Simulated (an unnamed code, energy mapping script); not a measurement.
# MnS (Browneite): exchange couplings from total energies, part 2 of 2

How strongly do the moments of MnS (Browneite) couple under PBE+U (4 eV)? The plan is to run several orders and fit a Heisenberg model.

PBE with U = 4 eV on Mn d, ortho-atomic projectors; plane waves, U on orthogonalised atomic orbitals unless named otherwise, collinear spin, no spin–orbit coupling.

So far. Step 10 (Order 7: parallel, cell D of 6 atoms): The run ends ferromagnetic. For each magnetic atom its energy differs from the parallel run of the first cell by -0.02 meV, an error that one common reference would have brought in. Step 11 (Run 8 (uncompensated ++−; cell D, 6 atoms)): The run ends ferrimagnetic, 54.70 meV a magnetic atom below the parallel order of its cell.

## (12) Run 9 (parallel; cell E, 6 atoms)

This run holds the same structure in another cell (c 9.699 → 8.854 Å, α 90.0 → 102.9°, β 90.0 → 102.9°, γ 120.0 → 90.0°).

input.yaml reads:

```yaml
crystal:
  lattice:
    - [0.0, 2.8, 2.8]
    - [0.0, 2.8, -2.8]
    - [-8.4, -2.8, 0.0]
  atoms:
    - { symbol: Mn, position: [0.0, 0.0, 0.0], spin: 4.5 }
    - { symbol: Mn, position: [0.333333333, 0.333333333, 0.666666667], spin: 4.5 }
    - { symbol: Mn, position: [0.666666667, 0.666666667, 0.333333333], spin: 4.5 }
    - { symbol: S, position: [0.416666667, 0.916666667, 0.833333333] }
    - { symbol: S, position: [0.75, 0.25, 0.5] }
    - { symbol: S, position: [0.083333333, 0.583333333, 0.166666667] }
magnetization:
  spin_polarized: true
kpoints:
  mp_grid: { grid: [7, 7, 7] }
hamiltonian:
  xc: pbe
  hubbard:
    sites:
      - { species: Mn, l: d, u_eff: 4.0 }
      - { site: 0, l: d, u_eff: 4.0, starting_ns: [{ spin: up, occupation_matrix: mn1_major }, { spin: down, occupation_matrix: mn1_minor }] }
      - { site: 1, l: d, u_eff: 4.0, starting_ns: [{ spin: up, occupation_matrix: mn1_major }, { spin: down, occupation_matrix: mn1_minor }] }
      - { site: 2, l: d, u_eff: 4.0, starting_ns: [{ spin: up, occupation_matrix: mn1_major }, { spin: down, occupation_matrix: mn1_minor }] }
    projectors: ortho-atomic
    occupation_matrices:
      mn1_major:
        matrix:
          - [0.996, 0.0, 0.0, 0.0, 0.0]
          - [0.0, 0.993, 0.0, 0.0, 0.0]
          - [0.0, 0.0, 0.993, 0.0, 0.0]
          - [0.0, 0.0, 0.0, 0.996, 0.0]
          - [0.0, 0.0, 0.0, 0.0, 0.993]
      mn1_minor:
        matrix:
          - [0.025, 0.0, 0.0, 0.0, 0.0]
          - [0.0, 0.078, 0.0, 0.0, 0.0]
          - [0.0, 0.0, 0.078, 0.0, 0.0]
          - [0.0, 0.0, 0.0, 0.025, 0.0]
          - [0.0, 0.0, 0.0, 0.0, 0.078]
scf:
  occupations: { method: fermi_dirac, width: 0.05 }
output:
  eigenvalues: true
```

The run is started by

```bash
$ dft run input.yaml --threads 4 --pin off --max-ram 8192MiB --backend cpu --events-out ev --progress --plain --runs-dir out
```

Run time: 15 s. Hardware: 4 threads of Arm Neoverse V2, shared host; peak memory 0.66 GiB.

The run ends ferromagnetic. For each magnetic atom its energy differs from the parallel run of the first cell by -0.02 meV, an error that one common reference would have brought in.

## (13) Run 10 (uncompensated ++−; cell E, 6 atoms)

This order reverses 5.33 of the 12 neighbours at 3.96 Å, 1.33 of the 6 neighbours at 5.60 Å and 16 of the 24 neighbours at 6.86 Å, counted for an average magnetic atom.

Changes to input.yaml since step 12:

```diff
@@ -8,3 +8,3 @@
     - { symbol: Mn, position: [0.333333333, 0.333333333, 0.666666667], spin: 4.5 }
-    - { symbol: Mn, position: [0.666666667, 0.666666667, 0.333333333], spin: 4.5 }
+    - { symbol: Mn, position: [0.666666667, 0.666666667, 0.333333333], spin: -4.5 }
     - { symbol: S, position: [0.416666667, 0.916666667, 0.833333333] }
@@ -23,3 +23,3 @@
       - { site: 1, l: d, u_eff: 4.0, starting_ns: [{ spin: up, occupation_matrix: mn1_major }, { spin: down, occupation_matrix: mn1_minor }] }
-      - { site: 2, l: d, u_eff: 4.0, starting_ns: [{ spin: up, occupation_matrix: mn1_major }, { spin: down, occupation_matrix: mn1_minor }] }
+      - { site: 2, l: d, u_eff: 4.0, starting_ns: [{ spin: up, occupation_matrix: mn1_minor }, { spin: down, occupation_matrix: mn1_major }] }
     projectors: ortho-atomic
```

It took 17 s on 4 threads; peak memory 0.69 GiB.

The run ends ferrimagnetic, 71.54 meV a magnetic atom below the parallel order of its cell.

## (14) The fit

Each energy difference is a sum of couplings weighted by the pairs that the order reverses. A few near shells are fitted to the differences by least squares. Energies are those extrapolated to zero occupation width, not the free energies F.

The orders side by side; each is measured from the parallel order in the same cell and on the same mesh:

```tsv
order	atoms	energy (meV a magnetic atom)	moments (μB)	moments kept as typed	opposed neighbours at 3.96, 5.60, 6.86 Å
parallel in cell A	4	0.00	4.35	yes	0, 0, 0
compensated +− in cell A	4	-104.45	4.28	yes	8, 0, 16
parallel in cell B	4	0.00	4.35	yes	0, 0, 0
compensated +− in cell B	4	-80.40	4.30	yes	6, 6, 12
parallel in cell C	6	0.00	4.35	yes	0, 0, 0
uncompensated ++− in cell C	6	-89.07	4.26 to 4.31	yes	6.67, 2.67, 8
parallel in cell D	6	0.00	4.35	yes	0, 0, 0
uncompensated ++− in cell D	6	-54.70	4.29 to 4.32	yes	4, 4, 12
parallel in cell E	6	0.00	4.35	yes	0, 0, 0
uncompensated ++− in cell E	6	-71.54	4.28 to 4.32	yes	5.33, 1.33, 16
```

Fitted to E = −Σ J e·e over ordered pairs of unit vectors (J > 0 favours parallel moments):

```tsv
pair	distance (Å)	neighbours	J (meV)
Mn–Mn	3.96	12	-6.50
Mn–Mn	5.60	6	-0.188
Mn–Mn	6.86	24	-0.0352
```

Adding the shell at 7.92 Å gives -6.5, -0.17, -0.029 and -0.11 meV and a mean-field temperature of 199 K.

In mean field these couplings order at 196 K, and give a Curie–Weiss temperature of -619 K.

## (15) Finite temperature

Mean field ignores fluctuations and overstates the ordering temperature, so the model is also sampled. The heat capacity peaks where order sets in.

Classical unit spins with these couplings on 8×8×4 copies of a cell that holds the lowest order (512 spins), heat-bath sweeps, cooled from random directions, 1009 sweeps to settle and 3027 measured at each temperature, averaged over 4 runs.

```tsv
T (K)	order along the lowest pattern	net moment	heat capacity (k_B a spin)
23.5	0.23	0.01	0.99
40.2	0.19	0.01	1.12
65.3	0.18	0.01	1.78
82.0	0.12	0.01	1.06
98.7	0.09	0.01	0.88
124	0.08	0.02	0.65
141	0.07	0.02	0.56
157	0.07	0.02	0.47
174	0.07	0.02	0.44
199	0.06	0.02	0.35
216	0.06	0.02	0.32
```

The smoothed heat capacity peaks at 62 K. The order column follows one pattern alone; equivalent domains or another pattern share the rest.

## (16) Results

| Quantity | Value |
| --- | --- |
| lowest order tried | compensated +− in cell A |
| largest fitted value, Mn–Mn at 3.96 Å | -6.50 meV |
| ordering temperature, mean field | 196 K |
| heat-capacity peak, Monte Carlo | 62 K |

**Reading.** Of the orders tried, MnS (Browneite) prefers the order “compensated +− in cell A” under PBE+U (4 eV), with 8 of 12 neighbours at 3.96 Å, 0 of 6 neighbours at 5.60 Å and 16 of 24 neighbours at 6.86 Å opposed, and the heat capacity of the fitted model peaks near 62 K (Monte Carlo, classical spins). The model's best pattern is not among the orders that were run. The largest fitted coupling is the Mn–Mn pair at 3.96 Å, antiferromagnetic at -6.5 meV, across a ligand at about 109°. The orders also reverse pairs at 7.92 Å, which are not fitted, so the fitted values hold their part too. With 5 differences for 3 couplings the fit misses by 0.82 meV at most, a small part of the spread. In the fitted orders moments change by up to 2.2 % against the parallel run of the same cell, so their size stays put. Monte Carlo puts the peak at 0.32 of the mean-field temperature, low enough to point to frustration or weakly coupled layers or chains. In tests on simple cubic and body-centred models such peaks lay 5 to 6 % under the bulk value. On cooling, the order along the one computed pattern stays at or under 0.23: the model settles in an equivalent domain, a degenerate mixture or another order. The Curie–Weiss temperature is 10.0 times the peak temperature in size, a mark of frustration. The parallel order holds 5 μB a magnetic atom, spin 2.5; the common factor (S+1)/S would raise the classical 62 K to 86.8 K, a correction that often overshoots.

1 further run of the session is left out of this account and of its counts and ranges: runs hit by known faults of a program or its files, repeats, responses too ill-conditioned to give a U, cells squeezed past sense, harmless faults, or fits whose shells could not be counted again from the structure.

[Logs and program files are shortened in this print: banners, set-up blocks, solver, clock and traceback lines can be left out without a mark of their own.]

[Logs are printed without paths, hosts, clocks, repeated set-up lines and the standing remarks that a program may print on its own settings, such as how far it seeks lower states.]

[Hosts, paths, dates, database ids (printed as entryN), source tags and the programs' standing remarks are cut or masked in the printed files.]

[Where a cell is said to come from a database of computed structures, the database is the Materials Project.]
